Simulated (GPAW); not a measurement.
An input for GPAW 26.7.0 (CaS (Oldhamite)):

```python
import json
import numpy as np
from gpaw.mpi import world
from gpaw.response.g0w0 import G0W0

gw = G0W0('full.gpw',
    filename='gw',
    kpts=[0, 12],
    bands=(6, 10),
    ecut=175,
    nbands=241,
    integrate_gamma='WS',
    ppa=True)
gw.calculate()
res = {mode: {k: v for k, v in r.items() if k != 'sigma_eskwn'}
       for mode, r in gw.all_results.items()}

if world.rank == 0:
    with open('result.json', 'w') as f:
        json.dump(res, f, default=lambda x: x.tolist())
```

The database entry behind the starting cell differs from later determinations by our own check (0.1 to 0.3 % short, probably kX units), so it need not match the best structure at ambient conditions.

```sh
mpirun -n 8 gpaw python run.py
```

The stored states that it reads are on a 6×6×6 mesh. It takes space group Fm-3m (No. 225, cubic). The conventional cell has a = 5.686 Å, b = 5.686 Å, c = 5.686 Å, α = 90.00°, β = 90.00°, γ = 90.00°. Nearest to Ca lie 6 S at 2.84 Å. Nearest to S lie 6 Ca at 2.84 Å. Farther neighbours and most contacts between anions are not listed.

Estimate wall time and host memory on 8 MPI ranks of AMD EPYC 7R43, shared host.

It took 3.5 min; on shared hardware allow 1.7 min to 6.9 min. Peak host memory was 2.3 GiB.

The screening grows as filled bands × empty bands × pairs of k points, times the square of the screening basis for the matrix.

[Paths, hosts, dates, memory and timing lines, banners, echoed tables and standing remarks are left out of the program output.]

[Logs are printed without paths, hosts, clocks, repeated set-up lines and the standing remarks that a program may print on its own settings, such as how far it seeks lower states.]

[Runs of the session that timed out or met a known fault of the program may be left out.]

[Hosts, paths, dates, database ids (printed as entryN), source tags and the programs' standing remarks are cut or masked in the printed files.]
